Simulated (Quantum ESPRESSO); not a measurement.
# The (100) face of CsCl-type BaZn (slab Ba2Zn3): surface electronic structure, part 6 of 10

How far below the vacuum do the levels of the (100) face of CsCl-type BaZn (slab Ba2Zn3) lie, and where along the normal do they sit? Spin–orbit coupling is left out of the bands unless a step names it.

Quantum ESPRESSO 7.5; DFT, LDA, plane waves, ultrasoft GBRV pseudopotentials, scalar-relativistic.

So far, work function, upper face (eV): step 7 (planar potential and vacuum level) 4.08.

### 8. Projected DOS and spectra

projwfc.x splits the states by atom and shell, which the spectra need, since each shell has its own cross section.

projwfc.in reads:

```
&projwfc
  prefix = 'pes'
  outdir = './tmp'
  filpdos = 'pes'
  ngauss = 0
  degauss = 0.01102
  DeltaE = 0.05
  Emin = -28.57
  Emax = 13.43
/
```

On the command line:

```sh
OMP_NUM_THREADS=1 mpirun -n 4 projwfc.x -in projwfc.in > projwfc.out
```

The program printed:

```text
[banner, memory and clock lines left out]
Program PROJWFC v.7.5 starts

          URL

     ./tmp/pes.save/

     IMPORTANT: XC functional enforced from input :
     Exchange-correlation= PZ
                           (   1   1   0   0   0   0   0)
     Any further DFT definition will be discarded
     Please, verify this is what you really want

     negative rho (up, down):  1.792E-01 0.000E+00

     Gaussian broadening (read from input): ngauss,degauss=   0    0.011020

     Calling projwave ....
     one sub-group per band group will be used

     linear algebra parallelized on   4 procs

  Problem Sizes
  natomwfc =           65
  nx       =           33
  nbnd     =           51
  nkstot   =           21
  npwx     =         2587
  nkb      =          104

     Atomic states used for projection
     (read from pseudopotential files):

     state #   1: atom   1 (Zn ), wfc  1 (l=0 m= 1)
     state #   2: atom   1 (Zn ), wfc  2 (l=1 m= 1)
     state #   3: atom   1 (Zn ), wfc  2 (l=1 m= 2)
     state #   4: atom   1 (Zn ), wfc  2 (l=1 m= 3)
     state #   5: atom   1 (Zn ), wfc  3 (l=2 m= 1)
     state #   6: atom   1 (Zn ), wfc  3 (l=2 m= 2)
     state #   7: atom   1 (Zn ), wfc  3 (l=2 m= 3)
     state #   8: atom   1 (Zn ), wfc  3 (l=2 m= 4)
     state #   9: atom   1 (Zn ), wfc  3 (l=2 m= 5)
     state #  10: atom   1 (Zn ), wfc  4 (l=0 m= 1)
     state #  11: atom   1 (Zn ), wfc  5 (l=1 m= 1)
     state #  12: atom   1 (Zn ), wfc  5 (l=1 m= 2)
     state #  13: atom   1 (Zn ), wfc  5 (l=1 m= 3)
     state #  14: atom   2 (Ba ), wfc  1 (l=0 m= 1)
     state #  15: atom   2 (Ba ), wfc  2 (l=1 m= 1)
     state #  16: atom   2 (Ba ), wfc  2 (l=1 m= 2)
     state #  17: atom   2 (Ba ), wfc  2 (l=1 m= 3)
     state #  18: atom   2 (Ba ), wfc  3 (l=2 m= 1)
     state #  19: atom   2 (Ba ), wfc  3 (l=2 m= 2)
     state #  20: atom   2 (Ba ), wfc  3 (l=2 m= 3)
     state #  21: atom   2 (Ba ), wfc  3 (l=2 m= 4)
     state #  22: atom   2 (Ba ), wfc  3 (l=2 m= 5)
     state #  23: atom   2 (Ba ), wfc  4 (l=0 m= 1)
     state #  24: atom   2 (Ba ), wfc  5 (l=1 m= 1)
     state #  25: atom   2 (Ba ), wfc  5 (l=1 m= 2)
     state #  26: atom   2 (Ba ), wfc  5 (l=1 m= 3)
     state #  27: atom   3 (Zn ), wfc  1 (l=0 m= 1)
     state #  28: atom   3 (Zn ), wfc  2 (l=1 m= 1)
     state #  29: atom   3 (Zn ), wfc  2 (l=1 m= 2)
[...]
state #  40: atom   4 (Ba ), wfc  1 (l=0 m= 1)
     state #  41: atom   4 (Ba ), wfc  2 (l=1 m= 1)
     state #  42: atom   4 (Ba ), wfc  2 (l=1 m= 2)
     state #  43: atom   4 (Ba ), wfc  2 (l=1 m= 3)
     state #  44: atom   4 (Ba ), wfc  3 (l=2 m= 1)
     state #  45: atom   4 (Ba ), wfc  3 (l=2 m= 2)
     state #  46: atom   4 (Ba ), wfc  3 (l=2 m= 3)
     state #  47: atom   4 (Ba ), wfc  3 (l=2 m= 4)
     state #  48: atom   4 (Ba ), wfc  3 (l=2 m= 5)
     state #  49: atom   4 (Ba ), wfc  4 (l=0 m= 1)
     state #  50: atom   4 (Ba ), wfc  5 (l=1 m= 1)
     state #  51: atom   4 (Ba ), wfc  5 (l=1 m= 2)
     state #  52: atom   4 (Ba ), wfc  5 (l=1 m= 3)
[...]
state #  58: atom   5 (Zn ), wfc  3 (l=2 m= 2)
     state #  59: atom   5 (Zn ), wfc  3 (l=2 m= 3)
     state #  60: atom   5 (Zn ), wfc  3 (l=2 m= 4)
     state #  61: atom   5 (Zn ), wfc  3 (l=2 m= 5)
     state #  62: atom   5 (Zn ), wfc  4 (l=0 m= 1)
     state #  63: atom   5 (Zn ), wfc  5 (l=1 m= 1)
     state #  64: atom   5 (Zn ), wfc  5 (l=1 m= 2)
     state #  65: atom   5 (Zn ), wfc  5 (l=1 m= 3)

 k =   0.0000000000  0.0000000000  0.0000000000
==== e(   1) =  -124.02444 eV ====
     psi = 0.492*[#   1]+0.492*[#  53]+0.004*[#  24]+0.004*[#  50]+0.003*[#  23]
          +0.003*[#  49]
    |psi|^2 = 1.000
==== e(   2) =  -124.02443 eV ====
     psi = 0.490*[#   1]+0.490*[#  53]+0.005*[#  24]+0.005*[#  50]+0.004*[#  23]
          +0.004*[#  49]
    |psi|^2 = 1.000
==== e(   3) =  -123.80299 eV ====
     psi = 0.977*[#  27]+0.006*[#  24]+0.006*[#  50]+0.004*[#  23]+0.004*[#  49]
          +0.003*[#  36]
    |psi|^2 = 1.000
==== e(   4) =   -78.65263 eV ====
     psi = 0.250*[#   3]+0.250*[#   4]+0.250*[#  55]+0.250*[#  56]
    |psi|^2 = 1.000
==== e(   5) =   -78.65263 eV ====
     psi = 0.250*[#   3]+0.250*[#   4]+0.250*[#  55]+0.250*[#  56]
    |psi|^2 = 1.000
==== e(   6) =   -78.65263 eV ====
     psi = 0.250*[#   3]+0.250*[#   4]+0.250*[#  55]+0.250*[#  56]
    |psi|^2 = 1.000
==== e(   7) =   -78.65262 eV ====
     psi = 0.250*[#   3]+0.250*[#   4]+0.250*[#  55]+0.250*[#  56]
    |psi|^2 = 1.000
==== e(   8) =   -78.63570 eV ====
     psi = 0.500*[#   2]+0.500*[#  54]
    |psi|^2 = 1.000
==== e(   9) =   -78.63570 eV ====
     psi = 0.500*[#   2]+0.500*[#  54]
    |psi|^2 = 1.000
==== e(  10) =   -78.42604 eV ====
     psi = 0.500*[#  29]+0.500*[#  30]
    |psi|^2 = 1.000
==== e(  11) =   -78.42604 eV ====
     psi = 0.500*[#  29]+0.500*[#  30]
    |psi|^2 = 1.000
==== e(  12) =   -78.40398 eV ====
     psi = 0.999*[#  28]
    |psi|^2 = 1.000
==== e(  13) =   -26.83126 eV ====
     psi = 0.462*[#  14]+0.462*[#  40]+0.014*[#  11]+0.014*[#  63]+0.011*[#  23]
          +0.011*[#  49]+0.007*[#  10]+0.007*[#  62]+0.005*[#  24]+0.005*[#  50]
          +0.005*[#  36]
    |psi|^2 = 1.000
==== e(  14) =   -26.78838 eV ====
     psi = 0.427*[#  14]+0.427*[#  40]+0.063*[#  37]+0.016*[#  24]+0.016*[#  50]
          +0.013*[#  11]+0.013*[#  63]+0.008*[#  18]+0.008*[#  44]+0.003*[#  10]
          +0.003*[#  62]
    |psi|^2 = 1.000
==== e(  15) =   -12.38304 eV ====
     psi = 0.456*[#  15]+0.456*[#  41]+0.026*[#  24]+0.026*[#  50]+0.012*[#  36]
          +0.006*[#  10]+0.006*[#  62]+0.003*[#  18]+0.003*[#  44]+0.002*[#  23]
          +0.002*[#  49]
    |psi|^2 = 1.000
==== e(  16) =   -11.87970 eV ====
     psi = 0.474*[#  15]+0.474*[#  41]+0.011*[#  10]+0.011*[#  62]+0.009*[#  23]
          +0.009*[#  49]+0.003*[#  18]+0.003*[#  44]+0.002*[#  37]
    |psi|^2 = 1.000
[...]
psi = 0.232*[#  16]+0.232*[#  17]+0.232*[#  42]+0.232*[#  43]+0.014*[#  25]
          +0.014*[#  26]+0.014*[#  51]+0.014*[#  52]+0.003*[#  38]+0.003*[#  39]
          +0.002*[#  12]+0.002*[#  13]+0.002*[#  64]+0.002*[#  65]
[...]
psi = 0.232*[#  16]+0.232*[#  17]+0.232*[#  42]+0.232*[#  43]+0.014*[#  25]
          +0.014*[#  26]+0.014*[#  51]+0.014*[#  52]+0.003*[#  38]+0.003*[#  39]
          +0.002*[#  12]+0.002*[#  13]+0.002*[#  64]+0.002*[#  65]
[...]
psi = 0.233*[#  16]+0.233*[#  17]+0.233*[#  42]+0.233*[#  43]+0.014*[#  25]
          +0.014*[#  26]+0.014*[#  51]+0.014*[#  52]+0.002*[#  12]+0.002*[#  13]
          +0.002*[#  64]+0.002*[#  65]
[...]
psi = 0.250*[#   3]+0.250*[#   4]+0.250*[#  55]+0.250*[#  56]
[...]
psi = 0.500*[#   2]+0.500*[#  54]
[...]
psi = 0.500*[#   2]+0.500*[#  54]
[...]
psi = 0.500*[#  29]+0.500*[#  30]
[...]
psi = 0.500*[#  29]+0.500*[#  30]
[...]
psi = 0.999*[#  28]
[...]
+0.002*[#  18]+0.002*[#  44]
[...]
+0.002*[#  26]+0.002*[#  51]+0.002*[#  52]
[...]
+0.001*[#  12]+0.001*[#  13]+0.001*[#  64]+0.001*[#  65]
[...]
+0.001*[#  64]+0.001*[#  65]
[...]
+0.002*[#  21]+0.002*[#  47]
[...]
+0.022*[#  59]+0.001*[#  22]+0.001*[#  48]
[...]
+0.001*[#  18]+0.001*[#  44]+0.001*[#  37]
[...]
psi = 0.992*[#  35]
[...]
+0.001*[#  25]+0.001*[#  26]+0.001*[#  51]+0.001*[#  52]
[...]
+0.018*[#  63]+0.002*[#  21]+0.003*[#  36]+0.002*[#  47]
[...]
k =   0.0000000000  0.3000000000  0.0000000000
[...]
psi = 0.999*[#  28]
[...]
+0.002*[#  18]+0.002*[#  44]+0.001*[#  24]+0.001*[#  50]
[...]
+0.005*[#   6]+0.005*[#   7]+0.005*[#  58]+0.005*[#  59]
[...]
+0.064*[#  60]+0.055*[#   5]+0.055*[#  57]+0.008*[#  31]
[...]
+0.056*[#   7]+0.056*[#  58]+0.056*[#  59]+0.042*[#  31]
[...]
psi = 0.987*[#  35]+0.002*[#   9]+0.002*[#  61]
[...]
+0.002*[#  45]+0.002*[#  46]+0.002*[#  15]+0.002*[#  41]
[...]
+0.002*[#  34]+0.001*[#  23]+0.001*[#  27]+0.001*[#  49]
[...]
k =   0.0000000000  0.4000000000  0.0000000000
[...]
psi = 0.999*[#  28]
[...]
psi = 0.983*[#  35]+0.005*[#   9]+0.005*[#  61]
[...]
k =   0.0000000000 -0.5000000000  0.0000000000
[...]
psi = 0.999*[#  28]
[...]
psi = 0.982*[#  35]+0.006*[#   9]+0.006*[#  61]
[...]
k =   0.1000000000  0.1000000000  0.0000000000
[...]
psi = 0.999*[#  28]
[...]
+0.002*[#  10]+0.002*[#  62]
[...]
k =   0.1000000000  0.2000000000  0.0000000000
[...]
psi = 0.500*[#   2]+0.500*[#  54]
[...]
psi = 0.500*[#  29]+0.500*[#  30]
[...]
psi = 0.500*[#  29]+0.500*[#  30]
[...]
psi = 0.999*[#  28]
[...]
+0.002*[#  21]+0.002*[#  47]
[...]
+0.037*[#  59]+0.003*[#   5]+0.003*[#  32]+0.00
[... cut ...]
*[#  44]+0.001*[#  10]+0.001*[#  62]

[...]
+0.004*[#  16]+0.004*[#  17]+0.004*[#  42]+0.004*[#  43]
[...]
+0.004*[#  24]+0.004*[#  50]
[...]
+0.001*[#  32]+0.001*[#  33]
[...]
k =   0.2000000000 -0.5000000000  0.0000000000
[...]
psi = 0.250*[#   3]+0.250*[#   4]+0.250*[#  55]+0.250*[#  56]
[...]
psi = 0.250*[#   3]+0.250*[#   4]+0.250*[#  55]+0.250*[#  56]
[...]
psi = 0.500*[#   2]+0.500*[#  54]
[...]
psi = 0.500*[#   2]+0.500*[#  54]
[...]
psi = 0.499*[#  29]+0.499*[#  30]
[...]
psi = 0.500*[#  29]+0.500*[#  30]
[...]
psi = 0.999*[#  28]
[...]
+0.002*[#  48]
[...]
+0.001*[#  25]+0.001*[#  26]+0.001*[#  51]+0.001*[#  52]
[...]
+0.002*[#  16]+0.002*[#  17]+0.002*[#  42]+0.002*[#  43]
[...]
+0.008*[#  59]
[...]
psi = 0.322*[#   8]+0.322*[#  60]+0.175*[#   5]+0.175*[#  57]
[...]
+0.015*[#  61]+0.008*[#  35]
[...]
+0.002*[#  22]+0.002*[#  48]
[...]
+0.056*[#  60]+0.002*[#  22]+0.002*[#  48]+0.001*[#  31]
[...]
+0.019*[#   6]+0.019*[#   7]+0.019*[#  58]+0.019*[#  59]
[...]
+0.003*[#   7]+0.003*[#  58]+0.003*[#  59]
[...]
+0.003*[#  59]+0.002*[#  22]+0.002*[#  48]
[...]
psi = 0.618*[#  31]+0.337*[#  34]+0.020*[#   5]+0.020*[#  57]
[...]
+0.002*[#  57]
[...]
+0.003*[#  65]+0.001*[#   1]+0.001*[#  53]
[...]
+0.003*[#  11]+0.003*[#  63]+0.002*[#  34]
[...]
+0.004*[#  43]
[...]
+0.001*[#  57]
[...]
+0.003*[#  47]+0.003*[#  23]+0.003*[#  49]+0.001*[#  35]
[...]
+0.001*[#  31]
[...]
+0.001*[#  23]+0.001*[#  49]
[...]
+0.001*[#  17]+0.001*[#  42]+0.001*[#  43]
[...]
+0.001*[#  32]+0.001*[#  33]+0.001*[#  51]+0.001*[#  52]
[...]
psi = 0.193*[#  11]+0.193*[#  63]+0.067*[#  10]+0.067*[#  62]+0.055*[#  37]
[...]
psi = 0.324*[#  11]+0.324*[#  63]+0.085*[#  36]+0.080*[#  38]+0.080*[#  39]
[...]
+0.002*[#  27]
[...]
psi = 0.202*[#  37]+0.068*[#  19]+0.068*[#  20]+0.068*[#  45]+0.068*[#  46]
          +0.063*[#  11]+0.063*[#  63]+0.059*[#  22]+0.059*[#  48]+0.033*[#  12]
          +0.033*[#  13]+0.033*[#  64]+0.033*[#  65]+0.031*[#  25]+0.031*[#  26]
          +0.031*[#  51]+0.031*[#  52]+0.001*[#  16]+0.001*[#  17]+0.001*[#  42]
          +0.001*[#  43]
[...]
psi = 0.151*[#  19]+0.151*[#  20]+0.151*[#  45]+0.151*[#  46]+0.074*[#  18]
          +0.074*[#  44]+0.040*[#  24]+0.040*[#  50]+0.031*[#  23]+0.031*[#  49]
          +0.005*[#  21]+0.005*[#  47]+0.003*[#  12]+0.003*[#  13]+0.003*[#  64]
          +0.003*[#  65]+0.002*[#  25]+0.002*[#  26]+0.002*[#  51]+0.002*[#  52]
          +0.001*[#   9]+0.001*[#  61]
[...]
psi = 0.159*[#  24]+0.159*[#  50]+0.095*[#  19]+0.095*[#  20]+0.095*[#  45]
          +0.095*[#  46]+0.044*[#  12]+0.044*[#  13]+0.044*[#  64]+0.044*[#  65]
          +0.016*[#  21]+0.016*[#  47]+0.007*[#  23]+0.007*[#  49]+0.007*[#  38]
          +0.007*[#  39]+0.004*[#  18]+0.004*[#  44]+0.003*[#  35]
[...]
k =   0.3000000000  0.3000000000  0.0000000000
[...]
psi = 0.492*[#   1]+0.492*[#  53]+0.002*[#  25]+0.002*[#  26]+0.002*[#  51]
          +0.002*[#  52]+0.001*[#  22]+0.001*[#  48]
    |psi|^2 = 1.000
==== e(   2) =  -124.02444 eV ====
     psi = 0.492*[#   1]+0.492*[#  53]+0.002*[#  25]+0.002*[#  26]+0.002*[#  51]
          +0.002*[#  52]+0.001*[#  22]+0.001*[#  48]
    |psi|^2 = 1.000
==== e(   3) =  -123.80300 eV ====
     psi = 0.982*[#  27]+0.002*[#  36]+0.002*[#  25]+0.002*[#  26]+0.002*[#  51]
          +0.002*[#  52]+0.001*[#  22]+0.001*[#  48]
    |psi|^2 = 1.000
==== e(   4) =   -78.65267 eV ====
     psi = 0.250*[#   3]+0.250*[#   4]+0.250*[#  55]+0.250*[#  56]
    |psi|^2 = 1.000
==== e(   5) =   -78.65267 eV ====
     psi = 0.250*[#   3]+0.250*[#   4]+0.250*[#  55]+0.250*[#  56]
    |psi|^2 = 1.000
==== e(   6) =   -78.65266 eV ====
     psi = 0.250*[#   3]+0.250*[#   4]+0.250*[#  55]+0.250*[#  56]
    |psi|^2 = 1.000
==== e(   7) =   -78.65266 eV ====
     psi = 0.250*[#   3]+0.250*[#   4]+0.250*[#  55]+0.250*[#  56]
    |psi|^2 = 1.000
==== e(   8) =   -78.63570 eV ====
     psi = 0.500*[#   2]+0.500*[#  54]
    |psi|^2 = 1.000
==== e(   9) =   -78.63570 eV ====
     psi = 0.500*[#   2]+0.500*[#
```

Run time: 2.1 s. Hardware: 4 MPI ranks of Intel Xeon 6975P-C (Granite Rapids), shared host.

Numbers from this step:

```
share of occupied states in no projected shell : 0.0013 of the occupied states in the window
DOS at the Fermi level                         : 4.640 states/eV/cell
```

The DOS has structure finer than the step of the table below, so its rows give means over 2 eV, whole bins alone (the curve runs from -30.0 to 3.52 eV). Peaks (eV: height): total -28.2: 13.8, -13.7: 17, -7.3: 70.5; Zn 3d -7.3: 70.2; Ba 5d 0.4: 2.92, 0.9: 3.09, 2.0: 4, 2.5: 3.35; Zn 4p -0.3: 2.65, 0.4: 2.42, 2.5: 3.03, 3.1: 3.40; Zn 4s -3.3: 3.28, 2.8: 0.463.

Table of DOS by E, zero at the Fermi level; means over each step; 7 of 9 lines; values in states/eV/cell:

```tsv
E (eV)	total	Zn 3d	Ba 5d	Zn 4p	Zn 4s	Ba 6p	Ba 6s
-28	2.00	5.5e-4	0.0211	0.119	0.00270	0.105	0.0558
-26	0	0	0	0	0	0	0
-24	0	0	0	0	0	0	0
-22	0	0	0	0	0	0	0
-20	0	0	0	0	0	0	0
-18	0	0	0	0	0	0	0
-16	0	0	0	0	0	0	0
-14	5.87	0.0163	0.0569	0.193	0.0376	0.126	0.0271
-12	0.131	4.4e-4	6.0e-4	0.00121	8.6e-5	0.00545	2.0e-4
-10	0	0	0	0	0	0	0
-8	12.4	12.3	0.0340	0.00411	0.00251	0.0185	0.00479
-6	2.74	2.62	0.00837	0.00530	0.0414	0.0139	0.0424
-4	2.65	0.0144	0.535	0.134	1.21	0.586	0.171
-2	0.459	0.00164	0.134	0.107	0.154	0.0239	0.0368
0	4.31	0.0165	1.89	1.80	0.123	0.274	0.149
2	4.94	0.0125	2.40	1.87	0.279	0.201	0.0672
```

Sums over each group's atoms; a table of it gives point samples, which can step over narrow peaks. Table of DOS of the group by E, zero at the Fermi level; 7 of 19 lines; values in states/eV:

```tsv
E (eV)	layer 1: Zn 3d	other layers: Zn 3d	layer 3: Zn 3d	layer 2: Ba 5d	other layers: Ba 5d	layer 3: Zn 4p	layer 1: Zn 4p
-28	4.9e-4	4.9e-4	3.9e-4	0.0250	0.0250	0.0983	0.0813
-26	0	0	0	0	0	0	0
-24	0	0	0	0	0	0	0
-22	0	0	0	0	0	0	0
-20	0	0	0	0	0	0	0
-18	0	0	0	0	0	0	0
-16	0	0	0	0	0	0	0
-14	0.00174	0.00174	0.00132	0.0111	0.0111	0.0595	0.0363
-12	0	0	0	0	0	0	0
-10	0	0	0	0	0	0	0
-8	0	0	0	0	0	0	0
-6	0	0	0	0	0	0	0
-4	0.00410	0.00410	0.00989	0.281	0.281	0.0634	0.0442
-2	4.1e-5	4.1e-5	5.2e-5	0.00987	0.00987	0.00392	0.00230
0	0.00461	0.00461	0.00678	1.01	1.01	0.610	0.743
2	0.00519	0.00519	0.00749	1.77	1.77	0.417	0.626
```

Simulated valence spectra by photon energy, shown to 13 eV, since a deeper line would dwarf them at some energies; the 100 % can be that line's tail at the edge; this run's widths, added to any smearing of the DOS itself: Gaussian 0.1 eV, Lorentzian 0.1 eV. Table of intensity by binding energy, zero at the Fermi level; values in % of the maximum within 13 eV:

```tsv
binding energy (eV)	21.2 eV	60 eV	100 eV	1486.7 eV	5414.7 eV
-1.0	0.297	0.0167	0.0129	0.0356	0.163
-0.5	0.797	0.0263	0.0160	0.0702	0.334
0.0	18.5	0.305	0.0667	1.19	5.76
0.5	25.6	0.434	0.0974	1.71	8.84
1.0	9.46	0.171	0.0480	0.654	3.44
1.5	2.13	0.0628	0.0348	0.206	1.27
2.0	0.856	0.0558	0.0401	0.161	1.26
2.5	2.34	0.111	0.0655	0.387	3.33
3.0	9.76	0.369	0.175	1.48	13.4
3.5	19.7	0.741	0.334	3.05	28.3
4.0	10.9	0.453	0.240	1.85	17.3
4.5	1.76	0.221	0.171	0.721	7.07
5.0	0.673	0.215	0.198	0.476	3.80
5.5	0.485	0.296	0.296	0.413	1.60
6.0	0.722	0.584	0.601	0.679	0.944
6.5	2.46	2.08	2.18	2.49	2.72
7.0	61.1	51.0	54.3	63.3	64.0
7.5	23.5	24.2	23.9	23.2	23.3
8.0	1.39	1.34	1.35	1.39	1.61
8.5	0.510	0.475	0.478	0.516	0.772
9.0	0.271	0.245	0.246	0.283	0.587
9.5	0.170	0.151	0.150	0.191	0.566
10.0	0.118	0.103	0.102	0.151	0.633
10.5	0.0871	0.0768	0.0736	0.138	0.789
11.0	0.0673	0.0616	0.0563	0.148	1.09
11.5	-	0.0545	0.0454	0.189	1.68
12.0	-	0.0570	0.0393	0.305	3.11
12.5	-	0.0904	0.0417	0.755	8.29
```

Maxima picked by a test of local sharpness, so broad peaks and shoulders can be missing; peaks within 0.45 eV of a curve's cut are left out. Valence peaks, by row:

```tsv
photon energy (eV)	binding energy (eV)	height (% of the maximum within 13 eV)	main shell	its share (%)
21.2	7.204	100	Zn 3d	97.16
21.2	3.354	27.21	Ba 5d	92.71
21.2	0.2538	38.83	Ba 5d	90.92
60	7.254	100	Zn 3d	99.96
100	7.204	100	Zn 3d	99.99
1487	28.2	28.45	Ba 5s	98.66
1487	13.65	37.16	Ba 5p	98.69
1487	13.25	37.47	Ba 5p	99.04
1487	7.204	100	Zn 3d	99.82
1487	3.304	4.131	Zn 4s	62.79
5415	28.2	457.8	Ba 5s	99.31
5415	13.65	422.1	Ba 5p	99.3
5415	13.25	426.2	Ba 5p	99.5
5415	7.204	100	Zn 3d	98.91
5415	3.304	38.48	Zn 4s	82.45
5415	0.3038	13.09	Ba 5d	49.14
```

The intensity, Zn L-alpha has structure finer than the step of the table below, so its rows give means over 1 eV, whole bins alone (the curve runs from -30.0 to 1.42 eV). Peaks (eV: height): -7.2: 99.9.

Shapes are the site's partial DOS without matrix elements, which overweights lines from ligand s bands. The intensity, Zn L-alpha by emission energy less the core level's binding energy, zero at the Fermi level; means over each step:

emission energy less the core level's binding energy (eV), intensity, Zn L-alpha (% of the unpolarised maximum) and a bar:
```
      -29        0.0 
      -28        0.0 
      -27        0.0 
      -26        0.0 
      -25        0.0 
      -24        0.1 
      -23        0.1 
      -22        0.1 
      -21        0.1 
      -20        0.1 
      -19        0.1 
      -18        0.1 
      -17        0.2 
      -16        0.2 
      -15        0.3 
      -14        0.4 
      -13        0.5 
      -12        0.7 
      -11        1.0 
      -10        1.9 #
       -9        4.9 ##
       -8       30.0 ############
       -7       77.7 ##############################
       -6       14.6 ######
       -5        3.4 #
       -4        1.6 #
       -3        0.9 
       -2        0.6 
       -1        0.4 
        0        0.3
```

Recipe: projected DOS times atomic cross section and asymmetry factor (linear light, 0° from the polarisation), occupied states only, Fermi edge at 77 K, a Lorentzian width of 0.1 eV growing by 0 eV per eV of binding energy, and a resolution of 0.1 eV. Each atom is damped by exp[−depth/(λ cos θ)], θ = 45° from the normal, λ from the universal curve. Curves are cut 10 eV under the photon energy, above any shell that the free atom's threshold puts out of reach, or at the lower edge of the window: 11.2 eV at 21.2 eV, 30 eV at 60 eV, 30 eV at 100 eV, 30 eV at 1486.7 eV and 30 eV at 5414.7 eV. Matrix elements of the solid and inelastic losses aren't modelled, nor non-dipole terms, which matter above 3 keV.

Share of each shell in the spectrum's area (%), by photon energy:

```tsv
shell	21.2 eV	60 eV	100 eV	1486.7 eV	5414.7 eV
Zn 4s	0.6	1.0	0.6	2.8	5.4
Zn 4p	2.8	0.0	0.0	0.5	0.3
Zn 3d	47.6	90.8	96.7	51.0	7.9
Ba 5s	0.0	1.5	1.4	11.0	27.8
Ba 5p	0.0	5.1	1.0	31.6	56.1
Ba 5d	47.7	1.5	0.1	2.5	1.5
```

Cross sections used, in Mb an electron:

```tsv
shell	21.2 eV	60 eV	100 eV	1486.7 eV	5414.7 eV
Zn 4s	0.018	0.040	0.026	4.0e-4	2.8e-5
Zn 4p	0.12	0.0055	0.0045	9.7e-5	2.9e-6
Zn 3d	0.39	0.93	0.78	0.0011	8.0e-6
Ba 5s	-	0.072	0.064	0.0014	1.3e-4
Ba 5p	-	0.13	0.047	0.0014	9.2e-5
Ba 5d	2.4	0.075	0.0080	4.6e-4	1.1e-5
```

At the Fermi level the DOS is 4.64 states/eV a cell, and on the broadened curves Zn 4p holds 46 % of the total there.

[end of part 6 of 10]

[Logs are printed without paths, hosts, clocks, repeated set-up lines and the standing remarks that a program may print on its own settings, such as how far it seeks lower states.]

[Hosts, paths, dates, database ids (printed as entryN), source tags and the programs' standing remarks are cut or masked in the printed files.]

[Maps of the electrostatic potential energy from the unnamed code leave out the sawtooth potential of an applied field or a dipole correction, so their vacuum need not be flat; work functions include it.]
